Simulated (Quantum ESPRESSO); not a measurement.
# The valence band of TlClO3 as photoemission sees it, part 4 of 19

Wanted: projected DOS of TlClO3, weighted into photoemission and X-ray emission spectra, at several levels of theory.

Quantum ESPRESSO 7.5; DFT, PBEsol, plane waves, ultrasoft GBRV pseudopotentials, scalar-relativistic (the session's first sound run).

So far. Step 2 (The base run: self-consistent run): At this level the gap is 4.20 eV on the k-mesh of the self-consistent run, which can miss the band edges.

## Step 4: Projected DOS and spectra (continued)

The intensity has structure finer than the step of the table below, so its rows give means over 1 eV, whole bins alone (the curve runs from -24.2 to 1.40 eV). Peaks (eV: height): Cl K-beta -18.8: 59.1, -6.6: 99.8; Cl K-beta, E along x -18.8: 88.4, -6.4: 77.0; Cl K-beta, E along y -18.8: 88.4, -6.4: 77.0; Cl K-beta, E along z -10.8: 35.8, -6.7: 155, -0.2: 38.7; Cl L2,3 -23.9: 99.7, -10.8: 55.6, -0.2: 16.2.

Shapes are the site's partial DOS without matrix elements, which overweights lines from ligand s bands. The intensity by emission energy less the core level's binding energy, zero at the valence-band maximum; means over each step; 7 of 9 lines; values in % of the unpolarised maximum:

```
emission energy less the core level's binding energy (eV)  Cl K-beta  Cl K-beta, E along x  Cl K-beta, E along y  Cl K-beta, E along z  Cl L2,3     O K  O K, E along x
                                                      -23       1.83                 0.900                 0.900                  3.69     14.4    1.18            1.56
                                                      -22       1.30                  1.55                  1.55                 0.782    0.480   0.102           0.125
                                                      -21       2.45                  3.46                  3.46                 0.450    0.182  0.0832          0.0972
                                                      -20       10.5                  15.5                  15.5                 0.397    0.103   0.314           0.375
                                                      -19       48.2                  72.1                  72.1                 0.469   0.0743    3.63            4.40
                                                      -18       22.5                  33.6                  33.6                 0.461   0.0566    1.13            1.37
                                                      -17       3.80                  5.45                  5.45                 0.503   0.0502   0.106           0.118
                                                      -16       1.62                  2.12                  2.12                 0.622   0.0522  0.0826          0.0878
                                                      -15       1.09                  1.23                  1.23                 0.826   0.0637  0.0884          0.0920
                                                      -14      0.998                 0.894                 0.894                  1.21   0.0951   0.108           0.111
                                                      -13       1.23                 0.777                 0.777                  2.14    0.195   0.153           0.157
                                                      -12       2.88                 0.806                 0.806                  7.02     2.11   0.535           0.532
                                                      -11       10.4                  1.03                  1.03                  29.2     39.0    5.62            5.56
                                                      -10       6.83                  1.52                  1.52                  17.4     13.6    2.36            2.39
                                                       -9       5.72                  3.07                  3.07                  11.0    0.765    1.46            1.60
                                                       -8       16.2                  8.83                  8.83                  30.8    0.304    2.70            3.00
                                                       -7       74.8                  48.2                  48.2                   128     1.51    34.1            39.1
                                                       -6       63.8                  53.9                  53.9                  83.9     1.11    33.8            40.4
                                                       -5       11.7                  9.84                  9.84                  15.5   0.0851    3.47            3.92
                                                       -4       5.04                  3.80                  3.80                  7.54    0.178    16.5            18.2
                                                       -3       4.04                  2.87                  2.87                  6.38    0.241    44.0            47.3
                                                       -2       5.39                  4.43                  4.43                  7.29    0.555    65.8            56.8
                                                       -1       9.56                  4.66                  4.66                  19.3     4.41    84.6            72.8
                                                        0       11.6                  1.63                  1.63                  31.4     11.5    58.1            46.6
```

Sums over each group's atoms; left-over states aren't shared out by site. Site centres, by row:

```
group  element  shell  occupied states  centre of occupied part (eV)  centre up to the window's top (eV)
  Tl1       Tl     5d               10                        -8.878                              -8.876
  Tl1       Tl     6s            1.957                        -2.689                              -2.511
  Tl1       Tl     6p           0.5965                        -5.732                               4.737
  Cl2       Cl     3s            1.581                        -16.96                              -12.17
  Cl2       Cl     3p            3.437                        -9.964                              -3.369
   O3        O     2s            5.487                        -15.65                              -14.12
   O3        O     2p            14.42                         -3.39                              -1.612
```

Shapes are the site's partial DOS without matrix elements, which overweights lines from ligand s bands. Emission peaks, by row:

```
                line  energy (eV)  height (%)
           Cl K-beta       -18.83       59.13
           Cl K-beta       -10.78        12.7
           Cl K-beta       -6.577         100
           Cl K-beta      -0.2766       14.41
Cl K-beta, E along x       -18.83       88.51
Cl K-beta, E along x       -6.427       77.21
Cl K-beta, E along x       -1.377       5.546
Cl K-beta, E along y       -18.83       88.51
Cl K-beta, E along y       -6.427       77.21
Cl K-beta, E along y       -1.377       5.546
Cl K-beta, E along z       -23.83       10.45
Cl K-beta, E along z       -10.78       35.89
Cl K-beta, E along z       -6.727       155.6
Cl K-beta, E along z      -0.2266       38.82
             Cl L2,3       -23.88         100
             Cl L2,3       -10.78          56
             Cl L2,3      -0.2266       16.32
                 O K       -23.88       6.864
                 O K       -10.78       7.808
                 O K       -6.477       58.54
                 O K      -0.4766         100
      O K, E along x       -23.88       9.112
      O K, E along x       -18.83       6.065
      O K, E along x       -10.78       7.742
      O K, E along x       -6.477       69.02
      O K, E along x       -2.577       64.14
      O K, E along x      -0.5266       93.51
      O K, E along y       -23.88       9.112
      O K, E along y       -18.83       6.063
      O K, E along y       -10.78        7.74
      O K, E along y       -6.477       69.02
      O K, E along y       -2.577       64.15
      O K, E along y      -0.5266       93.55
      O K, E along z       -10.78       7.923
      O K, E along z       -6.527       37.67
      O K, E along z       -1.327       113.7
      O K, E along z      -0.3266       117.6
```

Recipe: projected DOS times atomic cross section and asymmetry factor (linear light, 0° from the polarisation), occupied states only, a Lorentzian width of 0.2 eV growing by 0 eV per eV of binding energy, and a resolution of 0.15 eV. Curves are cut 10 eV under the photon energy, above any shell that the free atom's threshold puts out of reach, or at the lower edge of the window: 7.9 eV at 21.2 eV, 24.2 eV at 40.8 eV, 24.2 eV at 60 eV, 24.2 eV at 1486.7 eV and 24.2 eV at 5414.7 eV. Matrix elements of the solid and inelastic losses aren't modelled, nor non-dipole terms, which matter above 3 keV.

Share of each shell in the spectrum's area (%), by photon energy:

```
shell  21.2 eV  40.8 eV  60 eV  1486.7 eV  5414.7 eV
Tl 5d      0.0     50.0   48.5       73.0       80.4
Tl 6s      0.9      0.0    0.0        2.3        5.2
Cl 3s      0.0      0.7    1.2        5.5        5.1
Cl 3p     19.5      0.3    1.4        2.8        0.6
 O 2s      0.0      5.4    8.5       14.9        7.9
 O 2p     78.7     43.6   40.3        1.3        0.1
```

Cross sections used, in Mb an electron:

```
shell  21.2 eV  40.8 eV  60 eV  1486.7 eV  5414.7 eV
Tl 5d        -      4.7    2.0     0.0032     1.7e-4
Tl 6s     0.21    0.022  0.017     4.1e-4     4.6e-5
Cl 3s        -     0.19   0.20     0.0012     5.8e-5
Cl 3p      2.7     0.12   0.18     3.8e-4     5.6e-6
 O 2s        -     0.40   0.41     9.4e-4     2.4e-5
 O 2p      2.7      1.6   0.89     6.3e-5     4.6e-7
```

Wall times in the study that this comes from, which may hold more runs than are used here (TlClO3, 5 atoms), all on 4 MPI ranks of Arm Neoverse V2, shared host:

| program | run | level | k-mesh | cutoff | runs | wall time |
| --- | --- | --- | --- | --- | --- | --- |
| Quantum ESPRESSO's pw.x | SCF | PBEsol | 6×6×6 | 544.2 eV | 1 | 12 s |
| Quantum ESPRESSO's pw.x | states at fixed density | PBEsol | 8×8×8 | 544.2 eV | 1 | 29 s |
| Quantum ESPRESSO's projwfc.x | projections | PBEsol | 6×6×6 | 544.2 eV | 1 | 1.5 s |
| Quantum ESPRESSO's pw.x | bands at fixed density | PBEsol | – | 544.2 eV | 1 | 38 s |
| Quantum ESPRESSO's pw.x | SCF | PBEsol, spin-orbit | 6×6×6 | 1142.9 eV | 1 | 2.6 min |
| Quantum ESPRESSO's pw.x | states at fixed density | PBEsol, spin-orbit | 8×8×8 | 1142.9 eV | 1 | 6.1 min |
| Quantum ESPRESSO's projwfc.x | projections | PBEsol, spin-orbit | 6×6×6 | 1142.9 eV | 1 | 3.7 s |
| Quantum ESPRESSO's pw.x | bands at fixed density | PBEsol, spin-orbit | – | 1142.9 eV | 1 | 7.9 min |
| Quantum ESPRESSO's pw.x | SCF | LDA | 6×6×6 | 544.2 eV | 2 | 12 s each |
| Quantum ESPRESSO's pw.x | states at fixed density | LDA | 8×8×8 | 544.2 eV | 2 | 30 s each |
| Quantum ESPRESSO's projwfc.x | projections | LDA | 6×6×6 | 544.2 eV | 2 | 1.5 s each |
| Quantum ESPRESSO's pw.x | bands at fixed density | LDA | – | 544.2 eV | 2 | 39 s each |
| Quantum ESPRESSO's pw.x | SCF (altered settings) | PBEsol | 6×6×6 | 163.3 eV to 326.5 eV | 2 | 2.3 to 13 s each |
| Quantum ESPRESSO's pw.x | states at fixed density (altered settings) | PBEsol | 8×8×8 | 163.3 eV to 326.5 eV | 2 | 3.7 to 12 s each |
| Quantum ESPRESSO's projwfc.x | projections (altered settings) | PBEsol | 6×6×6 | 163.3 eV to 326.5 eV | 2 | 1.2 to 1.3 s each |

Each time is that of one step. Some steps read the files of earlier runs, which need not all be listed here.

(Continued in part 5 of 19.)

[Logs are printed without paths, hosts, clocks, repeated set-up lines and the standing remarks that a program may print on its own settings, such as how far it seeks lower states.]

[Hosts, paths, dates, database ids (printed as entryN), source tags and the programs' standing remarks are cut or masked in the printed files.]

[Maps of the electrostatic potential energy from the unnamed code leave out the sawtooth potential of an applied field or a dipole correction, so their vacuum need not be flat; work functions include it.]

[Peak lists hold at most the 14 tallest peaks of each spectrum; further lines can be left out.]
